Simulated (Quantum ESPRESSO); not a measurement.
## Monolayer GeSe: surface electronic structure

Wanted: the bands by layer, the work function or ionisation potential, and valence spectra of monolayer GeSe.

Program: Quantum ESPRESSO 7.5. Level of theory: DFT, PBEsol, plane waves, ultrasoft GBRV pseudopotentials, scalar-relativistic, in the first sound run; inputs show where later runs differ. Results are calculated unless marked as measured.

The database entry behind the starting cell differs from later determinations by our own check (about 0.3 % short), so it need not match the best structure at ambient conditions.

## Step 1: The starting structure

It takes space group Pnma (No. 62, orthorhombic). Conventional cell: a = 10.790 Å, b = 3.820 Å, c = 4.380 Å, α = 90.00°, β = 90.00°, γ = 90.00°. Nearest to Se lie 3 Ge at 2.54 to 2.58 Å. Nearest to Ge lie 3 Se at 2.54 to 2.58 Å. Farther neighbours and most contacts between anions are not listed.

## Step 2: The crystal that the slab is cut from: self-consistent run

The crystal itself, as given and without relaxation, is the reference for what the surface changes.

Input file scf.in:

```
&control
  calculation = 'scf'
  prefix = 'pes'
  outdir = './tmp'
  pseudo_dir = './pp'
  tprnfor = .true.
  tstress = .true.
/
&system
  ibrav = 0
  nat = 8
  ntyp = 2
  ecutwfc = 40.0
  ecutrho = 200.0
  occupations = 'smearing'
  nbnd = 52
  smearing = 'fd'
  degauss = 0.00147
/
&electrons
  conv_thr = 4.8e-08
  mixing_beta = 0.5
  electron_maxstep = 120
/
ATOMIC_SPECIES
Se 78.9710 se_pbesol_v1.uspp.F.UPF
Ge 72.6300 ge_pbesol_v1.4.uspp.F.UPF
CELL_PARAMETERS angstrom
 10.790000000 0.000000000 0.000000000
 0.000000000 3.820000000 0.000000000
 0.000000000 0.000000000 4.380000000
ATOMIC_POSITIONS crystal
Se 0.148000000 0.250000000 0.503000000
Se 0.648000000 0.250000000 0.997000000
Se 0.352000000 0.750000000 0.003000000
Se 0.852000000 0.750000000 0.497000000
Ge 0.879000000 0.250000000 0.106000000
Ge 0.379000000 0.250000000 0.394000000
Ge 0.621000000 0.750000000 0.606000000
Ge 0.121000000 0.750000000 0.894000000
K_POINTS automatic
4 8 6 0 0 0
```

Launch:

```
$ OMP_NUM_THREADS=1 mpirun -n 4 pw.x -nk 4 -in scf.in > scf.out
```

The program printed:

```text
Program PWSCF v.7.5 starts

     This program is part of the open-source Quantum ESPRESSO suite
     for quantum simulation of materials; please cite
         "P. Giannozzi et al., J. Phys.:Condens. Matter 21 395502 (2009);
         "P. Giannozzi et al., J. Phys.:Condens. Matter 29 465901 (2017);
         "P. Giannozzi et al., J. Chem. Phys. 152 154105 (2020);
          URL
     in publications or presentations arising from this work. More details at

     Parallel version (MPI & OpenMP), running on       4 processor cores
     Number of MPI processes:                 4
     Threads/MPI process:                     1

     MPI processes distributed on     1 nodes
     56163 MiB available memory on the printing compute node when the environment starts

     Current dimensions of program PWSCF are:
     Max number of different atomic species (ntypx) = 10
     Max number of k-points (npk) =  40000
     Max angular momentum in pseudopotentials (lmaxx) =  4
     Message from routine setup:
     using ibrav=0 with symmetry is DISCOURAGED, use correct ibrav instead

     K-points division:     npool     =       4
     Subspace diagonalization in iterative solution of the eigenvalue problem:
     a serial algorithm will be used

     G-vector sticks info
     --------------------
     sticks:   dense  smooth     PW     G-vecs:    dense   smooth      PW
     Sum        2343    1879    551                58291    41647    6773

     Using Slab Decomposition

     bravais-lattice index     =            0
     lattice parameter (alat)  =      20.3901  a.u.
     unit-cell volume          =    1218.3036 (a.u.)^3
     number of atoms/cell      =            8
     number of atomic types    =            2
     number of electrons       =        80.00
     number of Kohn-Sham states=           52
     kinetic-energy cutoff     =      40.0000  Ry
     charge density cutoff     =     200.0000  Ry
     scf convergence threshold =      4.8E-08
     mixing beta               =       0.5000
     number of iterations used =            8  plain     mixing
     Exchange-correlation= SLA  PW   PSX  PSC
                           (   1   4  10   8   0   0   0)

     celldm(1)=  20.390145  celldm(2)=   0.000000  celldm(3)=   0.000000
     celldm(4)=   0.000000  celldm(5)=   0.000000  celldm(6)=   0.000000

     crystal axes: (cart. coord. in units of alat)
               a(1) = (   1.000000   0.000000   0.000000 )
               a(2) = (   0.000000   0.354032   0.000000 )
               a(3) = (   0.000000   0.000000   0.405931 )

     reciprocal axes: (cart. coord. in units 2 pi/alat)
               b(1) = (  1.000000  0.000000  0.000000 )
               b(2) = (  0.000000  2.824607  0.000000 )
               b(3) = (  0.000000  0.000000  2.463470 )

     PseudoPot. # 1 for Se read from file:
     ./pp/se_pbesol_v1.uspp.F.UPF
     Pseudo is Ultrasoft + core correction, Zval =  6.0
     Generated by new atomic code, or converted to UPF format
     Using radial grid of  877 points,  6 beta functions with:
                l(1) =   0
                l(2) =   0
                l(3) =   1
                l(4) =   1
                l(5) =   2
                l(6) =   2
     Q(r) pseudized with  8 coefficients,  rinner =    1.300   1.300   1.300
                                                       1.300   1.300

     PseudoPot. # 2 for Ge read from file:
     ./pp/ge_pbesol_v1.4.uspp.F.UPF
     Pseudo is Ultrasoft + core correction, Zval = 14.0
     Generated by new atomic code, or converted to UPF format
     Using radial grid of  873 points,  6 beta functions with:
                l(1) =   0
                l(2) =   0
                l(3) =   1
                l(4) =   1
                l(5) =   2
                l(6) =   2
     Q(r) pseudized with  8 coefficients,  rinner =    1.400   1.400   1.400
                                                       1.400   1.400

     atomic species   valence    mass     pseudopotential
     Se                6.00    78.97100     Se( 1.00)
     Ge               14.00    72.63000     Ge( 1.00)

      8 Sym. Ops., with inversion, found ( 6 have fractional translation)

   Cartesian axes

     site n.     atom                  positions (alat units)
         1        Se     tau(   1) = (   0.1480000   0.0885079   0.2041835  )
         2        Se     tau(   2) = (   0.6480000   0.0885079   0.4047136  )
         3        Se     tau(   3) = (   0.3520000   0.2655236   0.0012178  )
         4        Se     tau(   4) = (   0.8520000   0.2655236   0.2017479  )
         5        Ge     tau(   5) = (   0.8790000   0.0885079   0.0430287  )
         6        Ge     tau(   6) = (   0.3790000   0.0885079   0.1599370  )
         7        Ge     tau(   7) = (   0.6210000   0.2655236   0.2459944  )
         8        Ge     tau(   8) = (   0.1210000   0.2655236   0.3629027  )

     number of k points=    60  Fermi-Dirac smearing, width (Ry)=  0.0015
                       cart. coord. in units 2pi/alat
        k(    1) = (   0.0000000   0.0000000   0.0000000), wk =   0.0104167
        k(    2) = (   0.0000000   0.0000000   0.4105784), wk =   0.0208333
        k(    3) = (   0.0000000   0.0000000   0.8211568), wk =   0.0208333
        k(    4) = (   0.0000000   0.0000000  -1.2317352), wk =   0.0104167
        k(    5) = (   0.0000000   0.3530759   0.0000000), wk =   0.0208333
        k(    6) = (   0.0000000   0.3530759   0.4105784), wk =   0.0416667
        k(    7) = (   0.0000000   0.3530759   0.8211568), wk =   0.0416667
        k(    8) = (   0.0000000   0.3530759  -1.2317352), wk =   0.0208333
        k(    9) = (   0.0000000   0.7061518   0.0000000), wk =   0.0208333
        k(   10) = (   0.0000000   0.7061518   0.4105784), wk =   0.0416667
        k(   11) = (   0.0000000   0.7061518   0.8211568), wk =   0.0416667
        k(   12) = (   0.0000000   0.7061518  -1.2317352), wk =   0.0208333
        k(   13) = (   0.0000000   1.0592277   0.0000000), wk =   0.0208333
        k(   14) = (   0.0000000   1.0592277   0.4105784), wk =   0.0416667
        k(   15) = (   0.0000000   1.0592277   0.8211568), wk =   0.0416667
        k(   16) = (   0.0000000   1.0592277  -1.2317352), wk =   0.0208333
[...]
k(   53) = (  -0.5000000   1.0592277   0.0000000), wk =   0.0208333
        k(   54) = (  -0.5000000   1.0592277   0.4105784), wk =   0.0416667
        k(   55) = (  -0.5000000   1.0592277   0.8211568), wk =   0.0416667
        k(   56) = (  -0.5000000   1.0592277  -1.2317352), wk =   0.0208333
        k(   57) = (  -0.5000000  -1.4123037   0.0000000), wk =   0.0104167
[...]
k = 0.0000 0.7062 0.0000 (  5209 PWs)   bands (ev):

[...]
11.8186  12.0648  12.2112  12.9387

          k = 0.0000 0.7062 0.4106 (  5200 PWs)   bands (ev):

[...]
11.9987  12.0431  12.7820  13.0514

          k = 0.0000 0.7062 0.8212 (  5196 PWs)   bands (ev):

[...]
12.2760  12.5285  13.1236  13.2683

          k = 0.0000 0.7062-1.2317 (  5196 PWs)   bands (ev):

[...]
12.4774  12.4774  12.9168  12.9168

          k = 0.0000 1.0592 0.0000 (  5214 PWs)   bands (ev):

[...]
10.9580  11.4776  11.9144  12.9027

          k = 0.0000 1.0592 0.4106 (  5207 PWs)   bands (ev):

[...]
11.5993  11.7642  12.5016  12.6562

          k = 0.0000 1.0592 0.8212 (  5195 PWs)   bands (ev):

[...]
12.4582  12.6314  12.6846  13.6512

          k = 0.0000 1.0592-1.2317 (  5190 PWs)   bands (ev):

[...]
12.6787  12.6787  14.0498  14.0498

          k = 0.0000-1.4123 0.0000 (  5238 PWs)   bands (ev):

[...]
k = 0.0000-1.4123 0.4106 (  5196 PWs)   bands (ev):

[...]
k = 0.0000-1.4123 0.8212 (  5216 PWs)   bands (ev):

[...]
k = 0.0000-1.4123-1.2317 (  5180 PWs)   bands (ev):

[...]
k = 0.2500 0.0000 0.0000 (  5197 PWs)   bands (ev):

[...]
k = 0.2500 0.0000 0.4106 (  5210 PWs)   bands (ev):

[...]
k = 0.2500 0.0000 0.8212 (  5212 PWs)   bands (ev):

[...]
k = 0.2500 0.0000-1.2317 (  5218 PWs)   bands (ev):

[...]
k = 0.2500 0.3531 0.0000 (  5188 PWs)   bands (ev):

[...]
k = 0.2500 0.3531 0.4106 (  5210 PWs)   bands (ev):

[...]
k = 0.2500 0.3531 0.8212 (  5207 PWs)   bands (ev):

[...]
k = 0.2500 0.3531-1.2317 (  5214 PWs)   bands (ev):

[...]
k = 0.2500 0.7062 0.0000 (  5219 PWs)   bands (ev):

[...]
k = 0.2500 0.7062 0.4106 (  5205 PWs)   bands (ev):

[...]
k = 0.2500 0.7062 0.8212 (  5196 PWs)   bands (ev):

[...]
k = 0.2500 0.7062-1.2317 (  5200 PWs)   bands (ev):

[...]
k = 0.2500 1.0592 0.0000 (  5215 PWs)   bands (ev):

[...]
k = 0.2500 1.0592 0.4106 (  5213 PWs)   bands (ev):

[...]
k = 0.2500 1.0592 0.8212 (  5197 PWs)   bands (ev):

[...]
k = 0.2500 1.0592-1.2317 (  5192 PWs)   bands (ev):

[...]
k = 0.2500-1.4123 0.0000 (  5234 PWs)   bands (ev):

[...]
k = 0.2500-1.4123 0.4106 (  5210 PWs)   bands (ev):

[...]
k = 0.2500-1.4123 0.8212 (  5198 PWs)   bands (ev):

[...]
k = 0.2500-1.4123-1.2317 (  5188 PWs)   bands (ev):

[...]
k =-0.5000 0.0000 0.0000 (  5190 PWs)   bands (ev):

[...]
k =-0.5000 0.0000 0.4106 (  5216 PWs)   bands (ev):

[...]
k =-0.5000 0.0000 0.8212 (  5204 PWs)   bands (ev):

[...]
k =-0.5000 0.0000-1.2317 (  5220 PWs)   bands (ev):

[...]
k =-0.5000 0.3531 0.0000 (  5206 PWs)   bands (ev):

[...]
k =-0.5000 0.3531 0.4106 (  5214 PWs)   bands (ev):

[...]
k =-0.5000 0.3531 0.8212 (  5208 PWs)   bands (ev):

[...]
k =-0.5000 0.3531-1.2317 (  5184 PWs)   bands (ev):

[...]
k =-0.5000 0.7062 0.0000 (  5210 PWs)   bands (ev):

[...]
k =-0.5000 0.7062 0.4106 (  5196 PWs)   bands (ev):

[...]
k =-0.5000 0.7062 0.8212 (  5186 PWs)   bands (ev):

[...]
k =-0.5000 0.7062-1.2317 (  5180 PWs)   bands (ev):

[...]
k =-0.5000 1.0592 0.0000 (  5222 PWs)   bands (ev):

[...]
11.0028  11.0028  11.6825  11.6825

          k =-0.5000 1.0592 0.4106 (  5208 PWs)   bands (ev):

[...]
11.4172  11.4172  12.1911  12.1911

          k =-0.5000 1.0592 0.8212 (  5186 PWs)   bands (ev):

[...]
12.3595  12.3595  13.8591  13.8591

          k =-0.5000 1.0592-1.2317 (  5192 PWs)   bands (ev):

[...]
13.7765  13.7765  13.9564  13.9564

          k =-0.5000-1.4123 0.0000 (  5196 PWs)   bands (ev):

[...]
11.3402  11.3402  11.3402  11.3402

          k =-0.5000-1.4123 0.4106 (  5208 PWs)   bands (ev):

[...]
11.4044  11.4044  11.4044  11.4044

          k =-0.5000-1.4123 0.8212 (  5184 PWs)   bands (ev):

[...]
3.8008   3.8008   3.8008   3.8008   5.8574   5.8574   5.8574   5.8574
    10.1151  10.1151  10.1151  10.1151  11.2304  11.2304  11.2304  11.2304
    13.1960  13.1960  13.1960  13.1960

          k =-0.5000-1.4123-1.2317 (  5208 PWs)   bands (ev):

   -17.1195 -17.1195 -17.1195 -17.1195 -17.1050 -17.1050 -17.1050 -17.1050
   -17.0899 -17.0899 -17.0899 -17.0899 -17.0801 -17.0801 -17.0801 -17.0801
   -17.0647 -17.0647 -17.0647 -17.0647  -5.4150  -5.4150  -5.4150  -5.4150
    -0.5851  -0.5851  -0.5851  -0.5851   2.4510   2.4510   2.4510   2.4510
     3.2991   3.2991   3.2991   3.2991   5.9284   5.9284   5.9284   5.9284
     9.9261   9.9261   9.9261   9.9261  12.3110  12.3110  12.3110  12.3110
    14.2951  14.2951  14.2951  14.2951

     the Fermi energy is     7.7340 ev

!    total energy              =   -1026.11110768 Ry
     estimated scf accuracy    <       0.00000004 Ry
     smearing contrib. (-TS)   =      -0.00000000 Ry
     internal energy E=F+TS    =   -1026.11110768 Ry

     The total energy is F=E-TS. E is the sum of the following terms:
     one-electron contribution =    -560.63488152 Ry
     hartree contribution      =     343.82495152 Ry
     xc contribution           =    -347.90148183 Ry
     ewald contribution        =    -461.39969584 Ry

     convergence has been achieved in   7 iterations

     Forces acting on atoms (cartesian axes, Ry/au):

     atom    1 type  1   force =    -0.00799863   -0.00000000    0.00023690
     atom    2 type  1   force =    -0.00799863    0.00000000   -0.00023690
     atom    3 type  1   force =     0.00799863    0.00000000    0.00023690
     atom    4 type  1   force =     0.00799863   -0.00000000   -0.00023690
     atom    5 type  2   force =     0.00552408    0.00000000    0.00024533
     atom    6 type  2   force =     0.00552408    0.00000000   -0.00024533
     atom    7 type  2   force =    -0.00552408   -0.00000000    0.00024533
     atom    8 type  2   force =    -0.00552408    0.00000000   -0.00024533

     Total force =     0.019454     Total SCF correction =     0.000633

     Computing stress (Cartesian axis) and pressure

          total   stress  (Ry/bohr**3)                   (kbar)     P=       -0.86
   0.00003468   0.00000000   0.00000000            5.10        0.00        0.00
   0.00000000  -0.00000543   0.00000000            0.00       -0.80        0.00
   0.00000000   0.00000000  -0.00004688            0.00        0.00       -6.90

     XML data file, charge density, pseudopotentials, collected wavefunctions

     Called by init_run:

     Called by electrons:

     Called by c_bands:

     Called by *egterg:

     Called by h_psi:
                                        0.00s GPU  (     545 calls)

     General routines

     Parallel routines

=------------------------------------------------------------------------------=
   JOB DONE.
=------------------------------------------------------------------------------=
```

The job ended after 91 s (4 MPI ranks of Arm Neoverse V1, shared host).

This step gave:

- free energy: -13960.9528 eV
- Fermi energy: 7.734 eV
- pressure: -0.086 GPa
- gap on the k-mesh: 0.5765 eV

At this level the gap is 0.58 eV on the k-mesh of the self-consistent run, which can miss the band edges.

(Part 1 of 9 ends here.)

[Logs are printed without paths, hosts, clocks, repeated set-up lines and the standing remarks that a program may print on its own settings, such as how far it seeks lower states.]

[Hosts, paths, dates, database ids (printed as entryN), source tags and the programs' standing remarks are cut or masked in the printed files.]

[Maps of the electrostatic potential energy from the unnamed code leave out the sawtooth potential of an applied field or a dipole correction, so their vacuum need not be flat; work functions include it.]
